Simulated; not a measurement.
## BN (F-43m): ε∞ along the axis against strain, fitted and tested on a withheld row

System: BN (F-43m), 1 B and 1 N in the cell. From the study “BN (F-43m): modes against biaxial strain in the (111) plane”.

Method: DFT LDA, scalar-relativistic, plane waves, PAW; PAW set soft_1. Settings shared by all rows: cutoff 420 eV. The PAW files were made for PBE; the program adapts parts of them to the functional of the run, but their partial waves stay those of PBE, an approximation that was not tested in this session. Only the zone centre was solved, so an instability at another wavevector cannot show here.

Stress is positive in compression; energies are extrapolated to zero smearing, and E0 is that at rest; the axis is the normal of the plane; the edges not held and the atoms are relaxed in each cell.

Computed values, one withheld:

```tsv
strain (%)	ε∞ along the axis
-4	4.6946
-3	4.6590
-2	4.6258
-1	4.5946
0	4.5661
1	4.5399
2	?
3	4.4958
4	4.4779
```

Q: Choose a law, fit it, and give the withheld ε∞ along the axis (strain = 2 %).

**Law.** No simple law fixes how ε∞ follows the strain; it is smooth while the state stays the same, so a cubic is fitted. In symbols, ε∞ = c0 + c1 x + c2 x² + c3 x³, x in %.

**Fit.** Least squares on 8 rows gives c0 = 4.56605, c1 = -0.027381, c2 = 0.0012628 and c3 = 1.8525e-5.

```tsv
strain (%)	computed	fit	computed − fit
-4	4.6946	4.69459	0.00001
-3	4.6590	4.65906	-0.00006
-2	4.6258	4.62571	0.00009
-1	4.5946	4.59468	-0.00008
0	4.5661	4.56605	0.00005
1	4.5399	4.53995	-0.00005
3	4.4958	4.49577	0.00003
4	4.4779	4.47792	-0.00002
```

At zero strain ε∞ changes by -0.6 % for each percent of strain.

**Prediction.** At strain = 2 % the law predicts 4.51649. The computed value is 4.5166, 0.00011 above the prediction (under 0.1 % of it). The row lies between fitted rows, so this is an interpolation. The miss is 2.1 times the rms residual of the fit, 0.00005.

Wall times in the study that this comes from, which may hold more runs than are used here (LDA, BN, 2 atoms, cutoff 420 eV), all on 4 threads of AMD EPYC (Zen 3), shared host:

| run | k-mesh | runs | wall time |
| --- | --- | --- | --- |
| cell relaxation | 10×10×10 | 1 | 3.4 s |
| cell relaxation | 12×12×12 | 10 | 2.4 to 18 s each |
| DFPT phonons | 12×12×12 | 9 | 8.6 to 18 s each |

[Logs are printed without paths, hosts, clocks, repeated set-up lines and the standing remarks that a program may print on its own settings, such as how far it seeks lower states.]

[Hosts, paths, dates, database ids (printed as entryN), source tags and the programs' standing remarks are cut or masked in the printed files.]
